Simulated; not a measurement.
# Polarisability and absorbance of two-dimensional CaH2S2 (model structure)

Wanted: the polarisability per area and the absorbance of a CaH2S2 (model structure) sheet. The cell was made here by substitution or stacking, whether or not such a phase is known.

Calculated with an electronic-structure code; DFT, PBE, plane-wave PAW, default files, scalar-relativistic, independent-particle optical response without local fields.

### Step 1. Starting point

The cell holds 5 atoms: 1 Ca, 2 S and 2 H. Cell: a = 4.323 Å, b = 4.323 Å, c = 33.654 Å, α = 90.0°, β = 90.0°, γ = 59.2°. All O replaced by S in a single layer of CaH2O2. Vacuum lies along c. The height across the vacuum is the one that the program set for its solve, not the one typed.

### Step 2. Relaxation

Spectra hang on bond lengths, so the cell is first brought to its minimum.

This step: DFT, PBE, plane-wave PAW, default files, scalar-relativistic, relaxation.

input.yaml reads:

```yaml
crystal:
  lattice:
    - [4.32261163, 0.0, 0.0]
    - [2.21079506, 3.71447931, 0.0]
    - [0.0, 0.0, 20.14121473]
  atoms:
    - { symbol: Ca, position: [0.32933318, 0.33209018, 0.5] }
    - { symbol: S, position: [0.0, 0.0, 0.56762502] }
    - { symbol: S, position: [0.66142336, 0.66142336, 0.43237498] }
    - { symbol: H, position: [0.91172372, 0.08850572, 0.62230956] }
    - { symbol: H, position: [0.57291764, 0.74969964, 0.37769044] }
  periodic: [true, true, false]
kpoints:
  mp_grid: { grid: [7, 7, 1] }
scf:
  occupations: { method: fermi_dirac, width: 0.05 }
hamiltonian:
  xc: pbe
  pseudopotentials: { kind: paw }
output:
  forces: true
  stress: true
relax:
  f_tol: 0.02
  max_steps: 50
  cell: {}
```

On the command line:

```
$ dft run input.yaml --threads 4 --pin off --max-ram 8192MiB --backend cpu --events-out ev --progress --plain --runs-dir out
```

Numbers of over 12 decimals in the logs are rounded to 6 here.

The log of the run:

```text
Warning: crystal.periodic: the lattice vector that does not repeat stood 0.000° off the slab's normal, 20.141 Å along it as the deck builds it. The run solves the slab on a vector along the normal, 33.654 Å long, with every atom where it was (on the deck's vector they left 15.21 Å outside them, and the widest stretch free of ions among them is 1.36 Å). A fractional position that the run reports is one of the run's ce [...]
crystal.periodic: the lattice vector that does not repeat stood 0.000° off the slab's normal, 20.141 Å along it as the deck builds it. The run solves the slab on a vector along the normal, 33.654 Å long, with every atom where it was (on the deck's vector they left 15.21 Å outside them, and the widest stretch free of ions among them is 1.36 Å). A fractional position that the run reports is one of the run's cell, which [...]
Engine: dft, x86_64-unknown-linux-gnu
Pseudopotentials: kind: paw
Pseudopotential: Ca, paw, valence charge 10, recommended cutoff 420 eV (normal), Ca.paw
Pseudopotential: S, paw, valence charge 6, recommended cutoff 420 eV (normal), S.paw
Pseudopotential: H, paw, valence charge 1, recommended cutoff 420 eV (normal), H.paw
Functional definition: PBE
  parameter kappa = 0.804
  parameter beta = 0.066725
  exchange = pbe_x(kappa = kappa, mu = beta*pi^2/3)
  correlation = pbe_c(beta = beta)
Crystal: 5 atoms, lattice volume = 540.355 Å³
Basis set: ecut = 420 eV, 10555 PW (Γ), exchange–correlation on 60×60×450 points (8 copies of the dense FFT grid, shifted against one another)
Bands: 17, of which v1, the nominal top of the filled ones, is band 12 counted from 1 (11 counted from 0)
Symmetry: 2 space group operations
Space group: C2 (ITA 5), of the structure as read, at distance tolerance 8.1e-5 Å
k-points: 16 of 49 (time reversal used)
Non-local potential: Ca, projectors of the file, l = 0: 3, l = 1: 2, l = 2: 2
Non-local potential: S, projectors of the file, l = 0: 2, l = 1: 2, l = 2: 2
Non-local potential: H, projectors of the file, l = 0: 2, l = 1: 1
PAW form: soft (Blöchl's): semilocal exchange-correlation on the pseudo side does not see the compensation charge
PAW one-centre angular grid: Ca, 110 points (default); XC on 64 Gauss nodes
PAW one-centre angular grid: S, 110 points (default); XC on 64 Gauss nodes
PAW one-centre angular grid: H, 110 points (default); XC on 64 Gauss nodes
Initial density: superposition of atomic densities (neutral atoms: chi_scale 0, normalization atom), corrected by the library's trained network
Initial wavefunctions: pseudopotential atomic-orbital guess
Functional: x = pbe(κ = 0.804, μ = 0.219515), c = pbe(β = 0.066725)
SCF iter   1: F=—  HF=-3655.987890 eV  |F-HF|=—  |Δ(HF+E_count)|=         —  Δρ=9.89e-4  dr2=1.65e-2  ethr=1.77e-3  ⟨swp⟩=17.4  Hψ=3326  notcnv=0
preconditioner: auto → none  [insulator: Δε(μ)=4.044 eV  Ē_g=10.034 eV  σ=0.050 eV  W_gap=1.00  n_scr=16 (ndim 8)  ℏωp=6.4 eV  f_vac=0.793  D(μ)=0.00/eV (n_scr^D=0)  ε∞_Penn≈1.4]
SCF iter   2: F=—  HF=-3655.992495 eV  |F-HF|=—  |Δ(HF+E_count)|=   4.61e-3  Δρ=6.43e-4  dr2=8.23e-3  ethr=6.87e-5  ⟨swp⟩=3.6  Hψ=614  notcnv=0  defer=16
SCF iter   3: F=—  HF=-3655.991172 eV  |F-HF|=—  |Δ(HF+E_count)|=   1.32e-3  Δρ=2.58e-4  dr2=9.45e-4  ethr=3.43e-5  ⟨swp⟩=2.2  Hψ=427  notcnv=0  defer=16
SCF iter   4: F=—  HF=-3655.991983 eV  |F-HF|=—  |Δ(HF+E_count)|=   8.11e-4  Δρ=8.37e-5  dr2=1.40e-4  ethr=3.94e-6  ⟨swp⟩=2.1  Hψ=396  notcnv=0  defer=16
SCF iter   5: F=—  HF=-3655.992067 eV  |F-HF|=—  |Δ(HF+E_count)|=   8.42e-5  Δρ=2.53e-5  dr2=1.58e-5  ethr=5.85e-7  ⟨swp⟩=2.3  Hψ=366  notcnv=0  defer=16
SCF iter   6: F=—  HF=-3655.991963 eV  |F-HF|=—  |Δ(HF+E_count)|=   1.04e-4  Δρ=7.18e-6  dr2=4.68e-7  ethr=6.57e-8  ⟨swp⟩=2.3  Hψ=415  notcnv=0  defer=16
SCF iter   7: F=-3655.991963 eV  HF=-3655.991963 eV  |F-HF|=2.33e-9  |Δ(HF+E_count)|=   5.02e-8  Δρ=1.41e-6  dr2=1.08e-8  ethr=4.17e-10  ⟨swp⟩=6.1  Hψ=1143  notcnv=0
SCF 1 converged in 7 iterations: F = -3655.991963 eV  dr2 = 1.08e-8
  greatest PAW one-centre occupation: 0.995 electrons in one spin orbital (limit 2), on the Ca atom at site 0 (counted from 0), in its partial waves of l = 0
relax step   1: F+E_penalty+E_count = -3655.99196344 eV  Δ(F+E_penalty+E_count) = +0.000e0 eV  max|allowed force component| = 7.277e0 eV/Å  Δτ_max = 0.0000 Å  P = +1.463 N/m  Ω = 540.355 Å³  fix = [c, alpha, beta]  reactions: c +0.000 N/m; alpha +0.000, beta +0.000 N/m/rad  (7 SCF iters, dr2 threshold 1.00e-7 eV, accepted)
Crystal: 5 atoms, lattice volume = 545.723 Å³
Basis set: ecut = 420 eV, 10703 PW (Γ), exchange–correlation on 60×60×450 points (8 copies of the dense FFT grid, shifted against one another)
Initial density: handed on by an earlier stage of this run
Initial wavefunctions: those handed on with the density
iter 1 solved again at ethr=1.09e-3 eV; its pass at ethr=3.10e-3 eV (dr2=2.62e-1 eV) is discarded
SCF iter   1: F=—  HF=-3657.163829 eV  |F-HF|=—  |Δ(HF+E_count)|=         —  Δρ=9.13e-3  dr2=2.64e-1  ethr=1.09e-3  ⟨swp⟩=1.1  Hψ=2311  notcnv=0
preconditioner: auto → none  [insulator: Δε(μ)=3.762 eV  Ē_g=9.559 eV  σ=0.050 eV  W_gap=1.00  n_scr=16 (ndim 8)  ℏωp=6.4 eV  f_vac=0.788  D(μ)=0.00/eV (n_scr^D=0)  ε∞_Penn≈1.4]
SCF iter   2: F=—  HF=-3657.120130 eV  |F-HF|=—  |Δ(HF+E_count)|=   4.37e-2  Δρ=4.00e-3  dr2=4.67e-2  ethr=1.09e-3  ⟨swp⟩=2.9  Hψ=507  notcnv=0
SCF iter   3: F=—  HF=-3657.119551 eV  |F-HF|=—  |Δ(HF+E_count)|=   5.79e-4  Δρ=1.55e-3  dr2=1.32e-2  ethr=1.95e-4  ⟨swp⟩=3.5  Hψ=561  notcnv=0
SCF iter   4: F=—  HF=-3657.118143 eV  |F-HF|=—  |Δ(HF+E_count)|=   1.41e-3  Δρ=3.89e-4  dr2=1.09e-3  ethr=5.50e-5  ⟨swp⟩=2.7  Hψ=527  notcnv=0  defer=2
SCF iter   5: F=—  HF=-3657.117988 eV  |F-HF|=—  |Δ(HF+E_count)|=   1.54e-4  Δρ=1.06e-4  dr2=4.04e-5  ethr=4.55e-6  ⟨swp⟩=2.1  Hψ=405  notcnv=0  defer=2
SCF iter   6: F=—  HF=-3657.117914 eV  |F-HF|=—  |Δ(HF+E_count)|=   7.38e-5  Δρ=1.87e-5  dr2=1.26e-6  ethr=1.68e-7  ⟨swp⟩=2.6  Hψ=432  notcnv=0  defer=2
SCF iter   7: F=-3657.117915 eV  HF=-3657.117915 eV  |F-HF|=2.21e-8  |Δ(HF+E_count)|=   9.83e-7  Δρ=3.59e-6  dr2=6.70e-8  ethr=2.08e-9  ⟨swp⟩=5.8  Hψ=1042  notcnv=0
SCF 2 converged in 7 iterations: F = -3657.117915 eV  dr2 = 6.70e-8
relax step   2: F+E_penalty+E_count = -3657.11791531 eV  Δ(F+E_penalty+E_count) = -1.126e0 eV  max|allowed force component| = 1.881e0 eV/Å  Δτ_max = 0.1944 Å  P = +0.735 N/m  Ω = 545.723 Å³  energy of the carried Pulay correction = -3.974e-4 eV  fix = [c, alpha, beta]  reactions: c +0.000 N/m; alpha -0.000, beta -0.000 N/m/rad  (7 SCF iters, dr2 threshold 5.00e-7 eV, accepted)
[...]
SCF iter   2: F=—  HF=-3657.119597 eV  |F-HF|=—  |Δ(HF+E_count)|=   3.17e-2  Δρ=3.25e-3  dr2=3.40e-2  ethr=8.23e-4  ⟨swp⟩=3.1  Hψ=501  notcnv=0
SCF iter   3: F=—  HF=-3657.120934 eV  |F-HF|=—  |Δ(HF+E_count)|=   1.34e-3  Δρ=1.19e-3  dr2=1.18e-2  ethr=1.42e-4  ⟨swp⟩=3.8  Hψ=629  notcnv=0  defer=2
SCF iter   4: F=—  HF=-3657.119245 eV  |F-HF|=—  |Δ(HF+E_count)|=   1.69e-3  Δρ=3.66e-4  dr2=1.05e-3  ethr=4.91e-5  ⟨swp⟩=2.1  Hψ=450  notcnv=0  defer=2
SCF iter   5: F=—  HF=-3657.119115 eV  |F-HF|=—  |Δ(HF+E_count)|=   1.30e-4  Δρ=1.10e-4  dr2=4.76e-5  ethr=4.38e-6  ⟨swp⟩=2.2  Hψ=374  notcnv=0  defer=2
SCF iter   6: F=—  HF=-3657.119033 eV  |F-HF|=—  |Δ(HF+E_count)|=   8.12e-5  Δρ=1.91e-5  dr2=1.42e-6  ethr=1.98e-7  ⟨swp⟩=2.8  Hψ=481  notcnv=0  defer=2
SCF iter   7: F=-3657.119034 eV  HF=-3657.119034 eV  |F-HF|=1.84e-8  |Δ(HF+E_count)|=   7.87e-7  Δρ=3.73e-6  dr2=8.04e-8  ethr=2.08e-9  ⟨swp⟩=5.9  Hψ=1063  notcnv=0
SCF 3 converged in 7 iterations: F = -3657.119034 eV  dr2 = 8.04e-8
relax step   3: F+E_penalty+E_count = -3657.11903417 eV  Δ(F+E_penalty+E_count) = -1.119e-3 eV  max|allowed force component| = 1.527e0 eV/Å  Δτ_max = 0.1959 Å  P = +0.719 N/m  Ω = 549.805 Å³  energy of the carried Pulay correction = -6.970e-4 eV  fix = [c, alpha, beta]  reactions: c +0.000 N/m; alpha -0.000, beta -0.000 N/m/rad  (7 SCF iters, dr2 threshold 5.00e-7 eV, accepted)
[...]
relax step   4: F+E_penalty+E_count = -3657.23569864 eV  Δ(F+E_penalty+E_count) = -1.167e-1 eV  max|allowed force component| = 2.087e-1 eV/Å  Δτ_max = 0.1171 Å  P = +0.697 N/m  Ω = 547.944 Å³  energy of the carried Pulay correction = -5.607e-4 eV  fix = [c, alpha, beta]  reactions: c +0.000 N/m; alpha -0.000, beta -0.000 N/m/rad  (6 SCF iters, dr2 threshold 5.00e-7 eV, accepted)
[...]
relax step   5: F+E_penalty+E_count = -3657.24082387 eV  Δ(F+E_penalty+E_count) = -5.125e-3 eV  max|allowed force component| = 1.175e-1 eV/Å  Δτ_max = 0.0178 Å  P = +0.628 N/m  Ω = 549.189 Å³  energy of the carried Pulay correction = -6.520e-4 eV  fix = [c, alpha, beta]  reactions: c +0.000 N/m; alpha -0.000, beta -0.000 N/m/rad  (5 SCF iters, dr2 threshold 5.00e-7 eV, accepted)
[...]
relax step   6: F+E_penalty+E_count = -3657.24653008 eV  Δ(F+E_penalty+E_count) = -5.706e-3 eV  max|allowed force component| = 1.333e-1 eV/Å  Δτ_max = 0.0214 Å  P = +0.457 N/m  Ω = 552.832 Å³  energy of the carried Pulay correction = -9.177e-4 eV  fix = [c, alpha, beta]  reactions: c +0.000 N/m; alpha -0.000, beta -0.000 N/m/rad  (5 SCF iters, dr2 threshold 5.00e-7 eV, accepted)
[...]
relax step   7: F+E_penalty+E_count = -3657.25351106 eV  Δ(F+E_penalty+E_count) = -6.981e-3 eV  max|allowed force component| = 7.750e-3 eV/Å  Δτ_max = 0.0305 Å  P = +0.081 N/m  Ω = 564.559 Å³  energy of the carried Pulay correction = -1.761e-3 eV  fix = [c, alpha, beta]  reactions: c +0.000 N/m; alpha +0.000, beta +0.000 N/m/rad  (6 SCF iters, dr2 threshold 5.00e-7 eV, accepted)
[...]
relax step   8: F+E_penalty+E_count = -3657.25377647 eV  Δ(F+E_penalty+E_count) = -2.654e-4 eV  max|allowed force component| = 1.101e-3 eV/Å  Δτ_max = 0.0074 Å  P = +0.016 N/m  Ω = 566.858 Å³  energy of the carried Pulay correction = -1.925e-3 eV  fix = [c, alpha, beta]  reactions: c +0.000 N/m; alpha +0.000, beta +0.000 N/m/rad  (6 SCF iters, dr2 threshold 1.75e-8 eV, accepted)
Initial wavefunctions: pseudopotential atomic-orbital guess (no wavefunctions were taken with the density)
iter 1 solved again at ethr=3.24e-6 eV; its pass at ethr=3.10e-3 eV (dr2=7.76e-4 eV) is discarded
SCF iter   1: F=—  HF=-3657.253753 eV  |F-HF|=—  |Δ(HF+E_count)|=         —  Δρ=6.38e-5  dr2=1.39e-6  ethr=3.24e-6  ⟨swp⟩=4.5  Hψ=3805  notcnv=0
eigensolver tolerance schedule: the retry pair's looser diagonalisation over-reported the residual by 559.06 of it (diagonalisation noise at 1.40 of the residual, at the tolerance the schedule requests for it); recorded, not acted on — ethr = c·dr2/N_el stays at c = 1.0e-1
preconditioner: auto → none  [insulator: Δε(μ)=3.830 eV  Ē_g=9.475 eV  σ=0.050 eV  W_gap=1.00  n_scr=16 (ndim 8)  ℏωp=6.2 eV  f_vac=0.789  D(μ)=0.00/eV (n_scr^D=0)  ε∞_Penn≈1.4]
SCF iter   2: F=—  HF=-3657.254853 eV  |F-HF|=—  |Δ(HF+E_count)|=   1.10e-3  Δρ=3.19e-5  dr2=3.93e-7  ethr=5.78e-9  ⟨swp⟩=3.3  Hψ=607  notcnv=0
SCF iter   3: F=—  HF=-3657.255349 eV  |F-HF|=—  |Δ(HF+E_count)|=   4.96e-4  Δρ=1.02e-5  dr2=2.42e-7  ethr=1.64e-9  ⟨swp⟩=2.2  Hψ=408  notcnv=0
SCF iter   4: F=—  HF=-3657.255432 eV  |F-HF|=—  |Δ(HF+E_count)|=   8.27e-5  Δρ=8.93e-7  dr2=2.62e-9  ethr=1.01e-9  ⟨swp⟩=2.0  Hψ=367  notcnv=0
SCF iter   5: F=—  HF=-3657.255433 eV  |F-HF|=—  |Δ(HF+E_count)|=   1.42e-6  Δρ=2.36e-7  dr2=1.49e-10  ethr=1.09e-11  ⟨swp⟩=3.5  Hψ=591  notcnv=0
SCF iter   6: F=-3657.255433 eV  HF=-3657.255433 eV  |F-HF|=3.23e-9  |Δ(HF+E_count)|=   4.41e-8  Δρ=3.43e-8  dr2=5.08e-12  ethr=1.00e-12  ⟨swp⟩=7.9  Hψ=1422  notcnv=0
SCF 9 converged in 6 iterations: F = -3657.255433 eV  dr2 = 5.08e-12
relax step   9: F+E_penalty+E_count = -3657.25543303 eV  Δ(F+E_penalty+E_count) = -1.657e-3 eV  max|allowed force component| = 1.340e-3 eV/Å  Δτ_max = 0.0000 Å  P = +0.016 N/m  Ω = 566.858 Å³  fix = [c, alpha, beta]  reactions: c +0.000 N/m; alpha +0.000, beta +0.000 N/m/rad  stress off target by 4.35e-2 N/m on what of the cell is left free  SCF on the basis re-selected at this cell (its energy is not comparable with the rows above)  (6 SCF iters)
basis re-selected at this cell: Δ(F+E_penalty+E_count) = -1.657e-3 eV, ΔP = -0.000 N/m vs the last step (what re-selecting the basis moved, of the pressure what is left beyond the Pulay correction that the steps carried, after the strain that the cell walked since its last selection, with what the two solves' SCF thresholds leave and, on support functions, any second-order correction that the steps lacked; it is no m [...]
SCF converged after 6 iterations
Free energy (F): -3657.255433 eV
Harris-Foulkes:  -3657.255433 eV  (|F-HF|=3.23e-9)
Internal energy: -3657.255433 eV  (E = F + TS)
E sigma→0 (E₀):  -3657.255433 eV
Fermi energy:    -3.261675 eV
--- Per-component energies (eV) ---
  E_band       = -395.343820
  E_kinetic    = 518.427863
  E_local      = -22622.202931  (includes V_loc(G=0)·N_el)
  E_nonlocal   = 123.250342
  E_hartree    = 11015.119121
  E_xc         = -349.637527
  E_vxc        = -369.306374  (∫ρ·V_xc dr)
  E_paw        = -2060.090483  (= ΣΔE_a)
  E_vpaw       = -75.748536  (= ΣTr[D̂ρ^β])
  E_aug_tail   = -0.002372  (compensation charges beyond the density's cutoff)
  E_ewald      = 9717.880554
  E_smearing   = -0.000000  (= −TS)
  E_closure    = 0.000000  (closes the sum)
  Σ components = -3657.255433   (vs F -3657.255433, Δ=0.00e0)
--- Forces (eV/Å), atoms counted from 1 ---
  atom   1  Ca    -0.00011644     0.00020481    -0.00000000
  atom   2  S     -0.00112827    -0.00052965     0.00101601
  atom   3  S      0.00103219     0.00069865    -0.00101601
  atom   4  H     -0.00013045    -0.00032151    -0.00133998
  atom   5  H      0.00034300    -0.00005234     0.00133998
  max |Σ_I F_I| component: 4.34e-8 eV/Å
--- 2D stress c σ (N/m, compression-positive) ---
        0.001180      -0.024076      -0.000000
       -0.024076       0.029840       0.000000
       -0.000000       0.000000      -0.000000
  P = ½ c Tr σ = 0.0155 N/m
--- Relaxed structure (8 steps of the walk, 8 accepted, 1 SCFs on fresh bases) ---
  F+E_penalty+E_count = -3657.25543303 eV   max|allowed force component| = 1.340e-3 eV/Å   (the final SCF, on the basis selected at the relaxed cell)
  cell:  # Å, volume = 566.8582 Å³
    - [4.418526, -0.014885, 0]
    - [2.247060, 3.804512, 0]
    - [0, 0, 33.653852]
  atoms:
    - { symbol: Ca, position: [0.295174, 0.366249, 0.299241] }
    - { symbol: S, position: [-0.037040, 0.034085, 0.338240] }
    - { symbol: S, position: [0.627339, 0.698464, 0.260242] }
    - { symbol: H, position: [0.961255, 0.032753, 0.378334] }
    - { symbol: H, position: [0.628671, 0.700169, 0.220148] }
```

The job ended after 23 s (4 threads of Intel Xeon Platinum 8375C at 2.90GHz (Ice Lake), shared host; peak memory 0.81 GiB).

With the open boundary the program solves in a cell lengthened to 33.7 Å along the normal; volumes below are of that cell.

The steps of the relaxation:

```
step  energy less that of the first step (eV)  largest force component (eV/Å)  volume (Å³)
   1                                   0.0000                          7.2773       540.35
   2                                  -1.1260                          1.8811       545.72
   3                                  -1.1271                          1.5268       549.80
   4                                  -1.2437                          0.2087       547.94
   5                                  -1.2489                          0.1175       549.19
   6                                  -1.2546                          0.1333       552.83
   7                                  -1.2615                          0.0077       564.56
   8                                  -1.2618                          0.0011       566.86
  9*                                  -1.2635                          0.0013       566.86
```

Relaxation steps marked * repeat the geometry before them on a plane-wave basis chosen anew for their cell, so energy and pressure can jump there.

Forces are held to the 2 operations that the run works with; a distortion that breaks them can't arise in this run.

| cell as run | before | after | change |
| --- | --- | --- | --- |
| a (Å) | 4.323 | 4.419 | +2.2 % |
| b (Å) | 4.323 | 4.419 | +2.2 % |
| γ (°) | 59.24 | 59.63 | +0.7 % |

The atoms that moved most (Å, along periodic axes as changes of fractional coordinates times the final cell, across vacuum about the mean position):

```csv
atom,dx,dy,dz,length
H5,0.135,-0.189,-0.198,0.306
H4,0.094,-0.213,0.198,0.306
S3,-0.067,0.141,0.050,0.164
S2,-0.087,0.130,-0.050,0.164
Ca1,-0.074,0.130,0.000,0.150
```

The relaxation ends with a largest force component of 0.0013 eV/Å.

(Continued in part 2 of 2.)

[Logs are printed without paths, hosts, clocks, repeated set-up lines and the standing remarks that a program may print on its own settings, such as how far it seeks lower states.]

[Hosts, paths, dates, database ids (printed as entryN), source tags and the programs' standing remarks are cut or masked in the printed files.]
